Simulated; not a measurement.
Consider RbVF3, space group Pm-3m.

Symmetry: Pm-3m, No. 221, cubic system. Conventional cell: a = 4.182 Å, b = 4.182 Å, c = 4.182 Å, α = 90.00°, β = 90.00°, γ = 90.00°. Nearest to Rb lie 12 F at 2.96 Å. Nearest to V lie 6 F at 2.09 Å. Nearest to F lie 2 V at 2.09 Å and 4 Rb at 2.96 Å. Farther neighbours and most contacts between anions are not listed.

```xyz
10
Lattice="8.3640 0.0000 0.0000 4.1820 4.1820 0.0000 4.1820 0.0000 4.1820" Properties=species:S:1:pos:R:3 pbc="T T T"
Rb    0.0000    0.0000    0.0000
Rb    4.1820    0.0000    0.0000
V    10.4550    2.0910    2.0910
V     6.2730    2.0910    2.0910
F     2.0910    2.0910    0.0000
F     6.2730    2.0910    0.0000
F     8.3640    2.0910    2.0910
F     4.1820    2.0910    2.0910
F     2.0910    0.0000    2.0910
F     6.2730    0.0000    2.0910
```

Method: PBEsol; plane-wave spin-polarised DFT, collinear, PAW, exchange couplings from one run's states; PAW set soft_1. Run with cutoff 420 eV, 4×8×8 k-mesh, Fermi-Dirac occupations, smearing width 0.05 eV, search for lower states off, 4×8×8 mesh for the sums, bands up to c86, PAW set soft 1, starting moments 0 0 2.2 -2.2 0 0 0 0 0 0 μB. Functional: PBEsol. Couplings at constrained moments. The cell is a database entry; whether it is the phase that this substance takes at low temperature was not checked, so the results belong to this structure alone. The program's own search for lower states was off in the run that this rests on.

Adiabatic magnons with no anisotropy gap and no damping.

Q: What does the calculation give for the magnon branches?

Without anisotropy a common turn of all spins costs nothing, so the lowest branch starts at zero at Γ. It rises linearly in q, as in an antiferromagnet. On this path the spectrum ends at 47.8 meV (between L and W). No branch goes negative on this path.

Magnon branches along the path, in meV:

```csv
point,branch 1,branch 2
Γ,0.0,0.0
0.55 of the way,37.6,37.6
X,45.1,45.1
0.45 of the way,45.8,45.8
U,47.4,47.4
0.45 of the way,47.8,47.8
K,47.4,47.4
0.55 of the way,36.2,36.2
Γ,0.0,0.0
0.55 of the way,36.1,36.1
L,47.8,47.8
0.55 of the way,47.8,47.8
W,47.8,47.8
```

The magnon branches as a text plot (rows in meV):

```
   46.8 |              **************                 ***********
   44.8 |         *****              *
   42.8 |        *                                   *
   40.9 |       *                     *             *
   38.9 |
   36.9 |      *                       **          *
   34.9 |
   32.9 |     *
   30.9 |                                *        *
   28.9 |    *
   26.9 |
   24.9 |                                        *
   22.9 |   *                             *
   20.9 |
   18.9 |                                       *
   16.9 |                                  *
   14.9 |  *
   13.0 |                                      *
   11.0 |
    9.0 |                                   *
    7.0 | *                                   *
    5.0 |
    3.0 |
    1.0 |*                                   *
         Γ           X   U      K            Γ          L       W
```

Run time: 1.7 min on 4 threads of Intel Xeon Platinum 8488C (Sapphire Rapids), shared host (SCF, exchange couplings and bands, from a saved state, PBEsol, spin-polarised, RbVF3, 10 atoms, k-mesh 4×8×8, cutoff 420 eV). The earlier runs whose files it reads are not counted.

[Logs and program files are shortened in this print: banners, set-up blocks, solver, clock and traceback lines can be left out without a mark of their own.]

[Logs are printed without paths, hosts, clocks, repeated set-up lines and the standing remarks that a program may print on its own settings, such as how far it seeks lower states.]

[Hosts, paths, dates, database ids (printed as entryN), source tags and the programs' standing remarks are cut or masked in the printed files.]

[Where a cell is said to come from a database of computed structures, the database is the Materials Project.]
